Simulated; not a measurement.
# MoS2 (P6_3/mmc): phonons against volume

Which modes of MoS2 drive its thermal expansion?

Program: an electronic-structure code. Level of theory: DFT PBEsol, scalar-relativistic, plane waves, PAW; PAW set soft_1. Results are calculated unless marked as measured.

Experimental background.

“Pressure coefficients for direct optical transitions in MoS2, MoSe2, WS2, and WSe2 crystals and semiconductor to metal transitions” (2016, pmc:4877596) quotes from earlier work for MoS2, 2H (literature value): lattice constant c (c, literature experiment) 12.32 Å [literature value; a second literature value of 12.30 is listed beside it].

The database entry behind the starting cell differs from later determinations by our own check (about 0.3 % long), so it need not match the best structure at ambient conditions.

## Step 1: Set-up

The structure is hexagonal, space group P6_3/mmc (No. 194). The conventional cell has a = 3.169 Å, b = 3.169 Å, c = 12.324 Å, α = 90.00°, β = 90.00°, γ = 120.00°. Nearest to Mo lie 6 S at 2.41 Å. Nearest to S lie 3 Mo at 2.41 Å. Farther neighbours and most contacts between anions are not listed.

## Step 2: Probe on a coarse mesh

Before spending time, one coarse run tells the gap and the pressure of the starting cell.

input.yaml

```yaml
crystal:
  lattice:
    - [3.169, 0.0, 0.0]
    - [-1.5845, 2.7444345046, 0.0]
    - [0.0, 0.0, 12.324]
  atoms:
    - { symbol: Mo, position: [0.3333333333, 0.6666666667, 0.25] }
    - { symbol: Mo, position: [0.6666666667, 0.3333333333, 0.75] }
    - { symbol: S, position: [0.3333333333, 0.6666666667, 0.623] }
    - { symbol: S, position: [0.6666666667, 0.3333333333, 0.123] }
    - { symbol: S, position: [0.3333333333, 0.6666666667, 0.877] }
    - { symbol: S, position: [0.6666666667, 0.3333333333, 0.377] }
kpoints:
  mp_grid: { grid: [6, 6, 2] }
hamiltonian:
  xc: pbesol
  pseudopotentials: { kind: paw, paw: { folder: soft_1 }, xc_functional: pbe }
scf:
  occupations: { method: gaussian, width: 0.1 }
  lower_state_search: "off"
output:
  forces: true
  stress: true
  eigenvalues: true
```

The run is started by

```
$ dft run input.yaml --threads 18 --pin off --max-ram 92160MiB --backend cuda --events-out ev --progress --plain --runs-dir out
```

Numbers of over 12 decimals in the logs are rounded to 6 here.

The program printed:

```text
Engine: dft, aarch64-unknown-linux-gnu
Pseudopotentials: kind: paw
Pseudopotential: Mo, paw, valence charge 14, recommended cutoff 420 eV (normal), soft_1/Mo.paw
Pseudopotential: S, paw, valence charge 6, recommended cutoff 420 eV (normal), soft_1/S.paw
Functional definition: PBEsol
  exchange = pbesol_x
  correlation = pbesol_c
device memory: the entry about to start is reckoned to put 1.4 GiB on a device that reports 182.5 GiB free
GPU FFT provider: cuFFT
GPU libraries: cuBLAS 13.8.1, cuFFT 12.4.0, cuSOLVER 12.3.2
GPU matrix products: emulated (plane waves: as basis.precision tells), large ones in fixed point in workspaces of 1.00 GiB
Crystal: 6 atoms, lattice volume = 107.183 Å³
Basis set: ecut = 420 eV, 2081 PW (Γ), exchange–correlation on 48×48×180 points (8 copies of the dense FFT grid, shifted against one another)
Bands: 32, of which v1, the nominal top of the filled ones, is band 26 counted from 1 (25 counted from 0)
Symmetry: 24 space group operations
Space group: P63/mmc (ITA 194), of the structure as read, at distance tolerance 4.8e-5 Å
k-points: 14 of 72
Non-local potential: Mo, projectors of the file, l = 0: 3, l = 1: 2, l = 2: 2, l = 3: 1
Non-local potential: S, projectors of the file, l = 0: 2, l = 1: 2, l = 2: 1
PAW form: soft (Blöchl's): semilocal exchange-correlation on the pseudo side does not see the compensation charge
PAW frozen core: Mo, regenerated for the run's functional, and the local potential with it (the file was generated under x = pbe(κ = 0.804, μ = 0.219515), c = pbe(β = 0.066725))
PAW frozen core: S, regenerated for the run's functional, and the local potential with it (the file was generated under x = pbe(κ = 0.804, μ = 0.219515), c = pbe(β = 0.066725))
PAW one-centre angular grid: Mo, 590 points (default); XC on 64 Gauss nodes
PAW one-centre angular grid: S, 110 points (default); XC on 64 Gauss nodes
Initial density: superposition of atomic densities (chi_scale 0.1, normalization cell, long waves kept (reshape's long-wave potential 0.07 eV rms))
Initial wavefunctions: pseudopotential atomic-orbital guess
GPU buffer pool allocated for 51840 grid points (all kernels)
GPU transforms: local potential and band sums: pruned to the plane-wave sphere, on 24×24×90
Functional: x = pbesol(κ = 0.804, μ = 0.123457), c = pbesol(β = 0.046)
SCF iter   1: F=—  HF=-13342.003488 eV  |F-HF|=—  |Δ(HF+E_count)|=         —  Δρ=6.05e-2  dr2=4.91e0  ethr=3.10e-3  ⟨swp⟩=7.7  Hψ=2307  notcnv=0
preconditioner: auto → Resta (q_TF=auto, 2.418 Å⁻¹)  ε∞=8.0  [insulator: Δε(μ)=0.726 eV  Ē_g=8.159 eV  σ=0.100 eV  W_gap=1.00  n_scr=26 (ndim 8)  ℏωp=21.5 eV  f_vac=0.001  D(μ)=0.00/eV (n_scr^D=0)  ε∞_Penn≈8.0]
SCF iter   2: F=—  HF=-13340.780510 eV  |F-HF|=—  |Δ(HF+E_count)|=    1.22e0  Δρ=3.09e-2  dr2=1.28e0  ethr=3.10e-3  ⟨swp⟩=2.5  Hψ=843  notcnv=0
SCF iter   3: F=—  HF=-13340.382523 eV  |F-HF|=—  |Δ(HF+E_count)|=   3.98e-1  Δρ=5.28e-3  dr2=4.69e-2  ethr=2.46e-3  ⟨swp⟩=2.7  Hψ=766  notcnv=0
SCF iter   4: F=—  HF=-13340.376426 eV  |F-HF|=—  |Δ(HF+E_count)|=   6.10e-3  Δρ=1.19e-3  dr2=1.81e-3  ethr=9.02e-5  ⟨swp⟩=2.2  Hψ=770  notcnv=0
SCF iter   5: F=—  HF=-13340.377690 eV  |F-HF|=—  |Δ(HF+E_count)|=   1.26e-3  Δρ=3.49e-4  dr2=2.66e-4  ethr=3.49e-6  ⟨swp⟩=2.6  Hψ=851  notcnv=0
SCF iter   6: F=—  HF=-13340.377849 eV  |F-HF|=—  |Δ(HF+E_count)|=   1.60e-4  Δρ=7.57e-5  dr2=7.10e-6  ethr=5.12e-7  ⟨swp⟩=2.0  Hψ=658  notcnv=0
SCF iter   7: F=—  HF=-13340.377895 eV  |F-HF|=—  |Δ(HF+E_count)|=   4.56e-5  Δρ=1.76e-5  dr2=2.85e-7  ethr=1.37e-8  ⟨swp⟩=2.4  Hψ=706  notcnv=0
SCF iter   8: F=-13340.377895 eV  HF=-13340.377895 eV  |F-HF|=6.53e-9  |Δ(HF+E_count)|=   5.16e-7  Δρ=3.38e-6  dr2=1.80e-8  ethr=1.92e-10  ⟨swp⟩=7.9  Hψ=2146  notcnv=0
SCF 1 converged in 8 iterations: F = -13340.377895 eV  dr2 = 1.80e-8
  greatest PAW one-centre occupation: 0.999 electrons in one spin orbital (limit 2), on the Mo atom at site 1 (counted from 0), in its partial waves of l = 0
SCF converged after 8 iterations
Free energy (F): -13340.377895 eV
Harris-Foulkes:  -13340.377895 eV  (|F-HF|=6.53e-9)
Internal energy: -13340.377895 eV  (E = F + TS)
E sigma→0 (E₀):  -13340.377895 eV
Fermi energy:    11.220672 eV
--- Per-component energies (eV) ---
  E_band       = -316.308302
  E_kinetic    = 1266.325516
  E_local      = -3916.676345  (includes V_loc(G=0)·N_el)
  E_nonlocal   = 438.083475
  E_hartree    = 1512.370749
  E_xc         = -702.907728
  E_vxc        = -769.408596  (∫ρ·V_xc dr)
  E_paw        = -8677.023597  (= ΣΔE_a)
  E_vpaw       = -359.378581  (= ΣTr[D̂ρ^β])
  E_aug_tail   = 0.000084  (compensation charges beyond the density's cutoff)
  E_ewald      = -3261.216446
  E_core_change = 0.666397  (= ΣΔE_core)
  E_smearing   = -0.000000  (= −TS)
  E_closure    = 0.000000  (closes the sum)
  Σ components = -13340.377895   (vs F -13340.377895, Δ=0.00e0)
--- Forces (eV/Å), atoms counted from 1 ---
  atom   1  Mo    -0.00000000    -0.00000000     0.00000000
  atom   2  Mo     0.00000000     0.00000000     0.00000000
  atom   3  S     -0.00000000     0.00000000     0.30761556
  atom   4  S      0.00000000    -0.00000000     0.30761556
  atom   5  S     -0.00000000     0.00000000    -0.30761556
  atom   6  S     -0.00000000    -0.00000000    -0.30761556
  max |Σ_I F_I| component: 1.11e-16 eV/Å
--- Stress (GPa, compression-positive) ---
       -3.270156       0.000000      -0.000000
        0.000000      -3.270156      -0.000000
        0.000000      -0.000000      -2.331253
  P = ⅓ Tr σ = -2.9572 GPa (-29.572 kbar)
--- Band table (eV; the first three rows and the last of 14) ---
  k-point 0: bands = [... 22 lower, 8.6742, 9.6232, 9.6371, 10.8093, 12.9020, 12.9020, 12.9297, 12.9297, ... 2 higher]
  k-point 1: bands = [... 22 lower, 8.6508, 8.6508, 10.5406, 10.5406, 12.9076, 12.9076, 12.9076, 12.9076, ... 2 higher]
  k-point 2: bands = [... 22 lower, 8.7431, 9.5936, 9.6612, 10.0287, 12.2759, 12.6411, 12.6632, 12.8635, ... 2 higher]
  k-point 13: bands = [... 22 lower, 7.9445, 7.9445, 10.0960, 10.0960, 11.8436, 11.8436, 13.0624, 13.0624, ... 2 higher]
```

Wall time 1.4 s (1 × NVIDIA GB200 with 18 threads of Arm Neoverse V2, shared host); peak memory 1.1 GiB; 2.2 s of CPU time.

A gap read on the k-mesh alone can miss the band edges.

Numbers from this step:

- pressure: -2.957 GPa
- gap on the k-mesh: 0.8434 eV
- volume per atom: 17.86 Å³/atom

Force by atom:

```
atom  x (eV/Å)  y (eV/Å)  z (eV/Å)   size
 Mo1     0.000     0.000     0.000  0.000
 Mo2     0.000     0.000     0.000  0.000
  S3     0.000     0.000     0.308  0.308
  S4     0.000     0.000     0.308  0.308
  S5     0.000     0.000    -0.308  0.308
  S6     0.000     0.000    -0.308  0.308
```

The start is under -3.0 GPa at this level and looks like an insulator or semiconductor on this mesh.

## Step 3: Relaxation

Phonons are second derivatives about a minimum, so cell and atoms are relaxed first, inside the symmetry of the start.

input.yaml: that of step 2 with these lines changed.

```diff
@@ -13,3 +13,3 @@
 kpoints:
-  mp_grid: { grid: [6, 6, 2] }
+  mp_grid: { grid: [12, 12, 4] }
 hamiltonian:
@@ -18,3 +18,3 @@
 scf:
-  occupations: { method: gaussian, width: 0.1 }
+  occupations: { method: gaussian, width: 0.02 }
   lower_state_search: "off"
@@ -24 +24,6 @@
   eigenvalues: true
+relax:
+  adjacent_minimum: "off"
+  f_tol: 0.005
+  max_steps: 80
+  cell: { stress_tol: 0.05 }
```

The program printed:

```text
[...]
Crystal: 6 atoms, lattice volume = 107.183 Å³
Basis set: ecut = 420 eV, 2081 PW (Γ), exchange–correlation on 48×48×180 points (8 copies of the dense FFT grid, shifted against one another)
Bands: 32, of which v1, the nominal top of the filled ones, is band 26 counted from 1 (25 counted from 0)
Symmetry: 24 space group operations
[...]
k-points: 57 of 576
[...]
SCF iter   1: F=—  HF=-13342.005202 eV  |F-HF|=—  |Δ(HF+E_count)|=         —  Δρ=6.05e-2  dr2=4.92e0  ethr=3.10e-3  ⟨swp⟩=9.2  Hψ=10163  notcnv=0
[...]
SCF iter   2: F=—  HF=-13340.781003 eV  |F-HF|=—  |Δ(HF+E_count)|=    1.22e0  Δρ=3.12e-2  dr2=1.30e0  ethr=3.10e-3  ⟨swp⟩=2.4  Hψ=3414  notcnv=0  defer=56
[...]
SCF iter   8: F=-13340.378544 eV  HF=-13340.378544 eV  |F-HF|=1.75e-8  |Δ(HF+E_count)|=   1.38e-6  Δρ=3.60e-6  dr2=1.37e-8  ethr=1.92e-10  ⟨swp⟩=10.5  Hψ=9530  notcnv=0
SCF 1 converged in 8 iterations: F = -13340.378544 eV  dr2 = 1.37e-8
[...]
relax step   1: F+E_penalty+E_count = -13340.37854397 eV  Δ(F+E_penalty+E_count) = +0.000e0 eV  max|allowed force component| = 3.117e-1 eV/Å  Δτ_max = 0.0000 Å  P = -2.955 GPa  Ω = 107.183 Å³  (8 SCF iters, dr2 threshold 1.00e-7 eV, accepted)
[...]
Crystal: 6 atoms, lattice volume = 105.425 Å³
Basis set: ecut = 420 eV, 2033 PW (Γ), exchange–correlation on 48×48×180 points (8 copies of the dense FFT grid, shifted against one another)
[...]
iter 1 solved again at ethr=9.75e-5 eV; its pass at ethr=3.10e-3 eV (dr2=5.07e-2 eV) is discarded
[...]
SCF iter   2: F=—  HF=-13340.394883 eV  |F-HF|=—  |Δ(HF+E_count)|=   6.93e-3  Δρ=1.87e-3  dr2=4.53e-3  ethr=9.75e-5  ⟨swp⟩=2.9  Hψ=2781  notcnv=0
[...]
SCF iter   7: F=-13340.393885 eV  HF=-13340.393885 eV  |F-HF|=2.16e-9  |Δ(HF+E_count)|=   3.71e-8  Δρ=3.52e-6  dr2=2.44e-8  ethr=1.15e-9  ⟨swp⟩=7.4  Hψ=8416  notcnv=0
SCF 2 converged in 7 iterations: F = -13340.393885 eV  dr2 = 2.44e-8
relax step   2: F+E_penalty+E_count = -13340.39388491 eV  Δ(F+E_penalty+E_count) = -1.534e-2 eV  max|allowed force component| = 1.607e-2 eV/Å  Δτ_max = 0.0224 Å  P = +1.466 GPa  Ω = 105.425 Å³  energy of the carried Pulay correction = +3.281e-4 eV  (7 SCF iters, dr2 threshold 6.00e-7 eV, accepted)
[...]
relax step   3: F+E_penalty+E_count = -13340.40504776 eV  Δ(F+E_penalty+E_count) = -1.116e-2 eV  max|allowed force component| = 1.337e-3 eV/Å  Δτ_max = 0.0111 Å  P = +0.000 GPa  Ω = 107.237 Å³  energy of the carried Pulay correction = -9.867e-6 eV  (6 SCF iters, dr2 threshold 6.00e-7 eV, accepted)
[...]
relax step   4: F+E_penalty+E_count = -13340.40507971 eV  Δ(F+E_penalty+E_count) = -3.195e-5 eV  max|allowed force component| = 2.789e-3 eV/Å  Δτ_max = 0.0025 Å  P = +0.024 GPa  Ω = 107.388 Å³  energy of the carried Pulay correction = -3.790e-5 eV  (6 SCF iters, dr2 threshold 1.52e-8 eV, accepted)
[...]
relax step   5: F+E_penalty+E_count = -13340.40507070 eV  Δ(F+E_penalty+E_count) = +9.012e-6 eV  max|allowed force component| = 5.159e-3 eV/Å  Δτ_max = 0.0010 Å  P = -0.024 GPa  Ω = 107.485 Å³  energy of the carried Pulay correction = -5.583e-5 eV  (5 SCF iters, dr2 threshold 6.97e-9 eV, accepted)
[...]
relax step   6: F+E_penalty+E_count = -13340.40506912 eV  Δ(F+E_penalty+E_count) = +1.581e-6 eV  max|allowed force component| = 3.288e-5 eV/Å  Δτ_max = 0.0006 Å  P = +0.000 GPa  Ω = 107.513 Å³  energy of the carried Pulay correction = -6.090e-5 eV  (5 SCF iters, dr2 threshold 1.66e-9 eV, accepted)
[...]
SCF iter   6: F=-13340.405138 eV  HF=-13340.405138 eV  |F-HF|=0.00e0  |Δ(HF+E_count)|=  3.09e-11  Δρ=7.01e-8  dr2=6.69e-12  ethr=1.00e-12  ⟨swp⟩=3.6  Hψ=7940  notcnv=0
SCF 7 converged in 6 iterations: F = -13340.405138 eV  dr2 = 6.69e-12
relax step   7: F+E_penalty+E_count = -13340.40513846 eV  Δ(F+E_penalty+E_count) = -6.934e-5 eV  max|allowed force component| = 6.827e-6 eV/Å  Δτ_max = 0.0000 Å  P = +0.001 GPa  Ω = 107.513 Å³  stress off target by 5.43e-3 GPa  SCF on the basis re-selected at this cell (its energy is not comparable with the rows above)  (6 SCF iters)
basis re-selected at this cell: Δ(F+E_penalty+E_count) = -6.934e-5 eV, ΔP = +0.001 GPa vs the last step (what re-selecting the basis moved, of the pressure what is left beyond the Pulay correction that the steps carried, after the strain that the cell walked since its last selection, with what the two solves' SCF thresholds leave and, on support functions, any second-order correction that the steps lacked; it is no m [...]
SCF converged after 6 iterations
Free energy (F): -13340.405138 eV
[...]
Internal energy: -13340.405138 eV  (E = F + TS)
E sigma→0 (E₀):  -13340.405138 eV
Fermi energy:    11.137131 eV
[...]
--- Stress (GPa, compression-positive) ---
       -0.001448      -0.000000      -0.000000
        0.000000      -0.001448      -0.000000
       -0.000000      -0.000000       0.005426
  P = ⅓ Tr σ = 0.0008 GPa (0.008 kbar)
--- Band table (eV; the first three rows and the last of 57) ---
  k-point 0: bands = [... 22 lower, 8.6045, 9.3358, 9.5137, 10.6470, 12.9247, 12.9247, 12.9445, 12.9445, ... 2 higher]
  k-point 1: bands = [... 22 lower, 8.5998, 8.7646, 9.9725, 10.5757, 12.9258, 12.9258, 12.9390, 12.9390, ... 2 higher]
  k-point 2: bands = [... 22 lower, 8.5886, 8.5886, 10.3544, 10.3544, 12.9304, 12.9304, 12.9304, 12.9304, ... 2 higher]
  k-point 56: bands = [... 22 lower, 7.8460, 7.8460, 10.0343, 10.0343, 11.8541, 11.8541, 13.0299, 13.0299, ... 2 higher]
--- Relaxed structure (6 steps of the walk, 6 accepted, 1 SCFs on fresh bases) ---
  F+E_penalty+E_count = -13340.40513846 eV   max|allowed force component| = 6.827e-6 eV/Å   (the final SCF, on the basis selected at the relaxed cell)
  cell:  # Å, volume = 107.5128 Å³
    - [3.141519, 0.0, 0]
    - [-1.570760, 2.720635, 0]
    - [0, 0, 12.579117]
  atoms:
    - { symbol: Mo, position: [0.333333, 0.666667, 0.25] }
    - { symbol: Mo, position: [0.666667, 0.333333, 0.75] }
    - { symbol: S, position: [0.333333, 0.666667, 0.626058] }
    - { symbol: S, position: [0.666667, 0.333333, 0.126058] }
    - { symbol: S, position: [0.333333, 0.666667, 0.873942] }
    - { symbol: S, position: [0.666667, 0.333333, 0.373942] }
```

Elapsed: 5.3 s, on 1 × NVIDIA GB200 with 18 threads; peak memory 1.1 GiB.

The steps of the relaxation:

```
step  energy less that of the first step (eV)  largest force component (eV/Å)  pressure (GPa)  volume (Å³)
   1                                   0.0000                          0.3117           -2.95       107.18
   2                                  -0.0153                          0.0161            1.47       105.42
   3                                  -0.0265                          0.0013            0.00       107.24
   4                                  -0.0265                          0.0028            0.02       107.39
   5                                  -0.0265                          0.0052           -0.02       107.49
   6                                  -0.0265                          0.0000            0.00       107.51
  7*                                  -0.0266                          0.0000            0.00       107.51
```

Relaxation steps marked * repeat the geometry before them on a plane-wave basis chosen anew for their cell, so energy and pressure can jump there.

Forces are held to the 24 operations that the run works with; a distortion that breaks them can't arise in this run.

```
conventional cell, symmetrised  before   after  change
                         a (Å)   3.169   3.142  -0.9 %
                         b (Å)   3.169   3.142  -0.9 %
                         c (Å)  12.324  12.579  +2.1 %
              volume (Å³/atom)   17.86   17.92  +0.3 %
```

The atoms that moved most (Å, as changes of fractional coordinates times the final cell):

```
atom     dx     dy      dz  length
  S5  0.000  0.000  -0.038   0.038
  S4  0.000  0.000   0.038   0.038
  S6  0.000  0.000  -0.038   0.038
  S3  0.000  0.000   0.038   0.038
```

Numbers from this step:

```
pressure          : 8.43e-4 GPa
gap on the k-mesh : 0.9809 eV
volume per atom   : 17.92 Å³/atom
```

The relaxation ends with a pressure of 0.00 GPa.

## Step 4: Tight relaxation

The relaxation is repeated with tighter thresholds on force and stress, since phonons are sensitive to what is left; a change of mesh or smearing in the input moves the cell too.

input.yaml, the sections that differ from step 3:

```yaml
crystal:
  lattice:
    - [3.1415190798, 0.0, 0.0]
    - [-1.5707595399, 2.7206353295, 0.0]
    - [0.0, 0.0, 12.5791170168]
  atoms:
    - { symbol: Mo, position: [0.3333333333, 0.6666666667, 0.25] }
    - { symbol: Mo, position: [0.6666666667, 0.3333333333, 0.75] }
    - { symbol: S, position: [0.3333333333, 0.6666666667, 0.6260580064] }
    - { symbol: S, position: [0.6666666667, 0.3333333333, 0.1260580064] }
    - { symbol: S, position: [0.3333333333, 0.6666666667, 0.8739419936] }
    - { symbol: S, position: [0.6666666667, 0.3333333333, 0.3739419936] }
scf:
  occupations: { method: fixed }
  lower_state_search: "off"
relax:
  adjacent_minimum: "off"
  f_tol: 0.001
  max_steps: 60
  cell: { stress_tol: 0.01 }
# kpoints, hamiltonian, output: as in step 3
```

The program printed:

```text
[...]
Crystal: 6 atoms, lattice volume = 107.513 Å³
Basis set: ecut = 420 eV, 2059 PW (Γ), exchange–correlation on 48×48×180 points (8 copies of the dense FFT grid, shifted against one another)
Bands: 32, of which v1, the nominal top of the filled ones, is band 26 counted from 1 (25 counted from 0)
Symmetry: 24 space group operations
[...]
cell:  # Å, volume = 107.5128 Å³
    - [3.141519, 0.0, 0.0]
    - [-1.570760, 2.720635, 0.0]
    - [0.0, 0.0, 12.5791170168]
  atoms:
    - { symbol: Mo, position: [0.333333, 0.666667, 0.25] }
    - { symbol: Mo, position: [0.666667, 0.333333, 0.750000] }
    - { symbol: S, position: [0.333333, 0.666667, 0.6260580064] }
    - { symbol: S, position: [0.666667, 0.333333, 0.1260580064] }
    - { symbol: S, position: [0.333333, 0.666667, 0.873942] }
    - { symbol: S, position: [0.666667, 0.333333, 0.373942] }
[key lines of the parts left out:]
SCF converged after 8 iterations
Free energy (F): -13340.405138 eV
Fermi energy:    10.647039 eV
P = ⅓ Tr σ = 0.0008 GPa (0.008 kbar)
```

Wall time 2.4 s (1 × NVIDIA GB200 with 18 threads); peak memory 1.1 GiB.

Little changed from the start: no atom moved by 0.005 Å and no cell edge by 0.1 %.

Numbers from this step:

```yaml
pressure: 8.41e-4 GPa
```

The residual pressure is 8.4e-4 GPa, small enough for phonons.

(Continued in part 2 of 5.)

[Logs are printed without paths, hosts, clocks, repeated set-up lines and the standing remarks that a program may print on its own settings, such as how far it seeks lower states.]

[Hosts, paths, dates, database ids (printed as entryN), source tags and the programs' standing remarks are cut or masked in the printed files.]

[A step with changed settings may run another functional than the one named; its input shows which.]

[Pressures of single members of a volume series are the stress at the run's cutoff; with an incomplete basis they can lie off −dE/dV of the same runs, and they are not shown converged.]
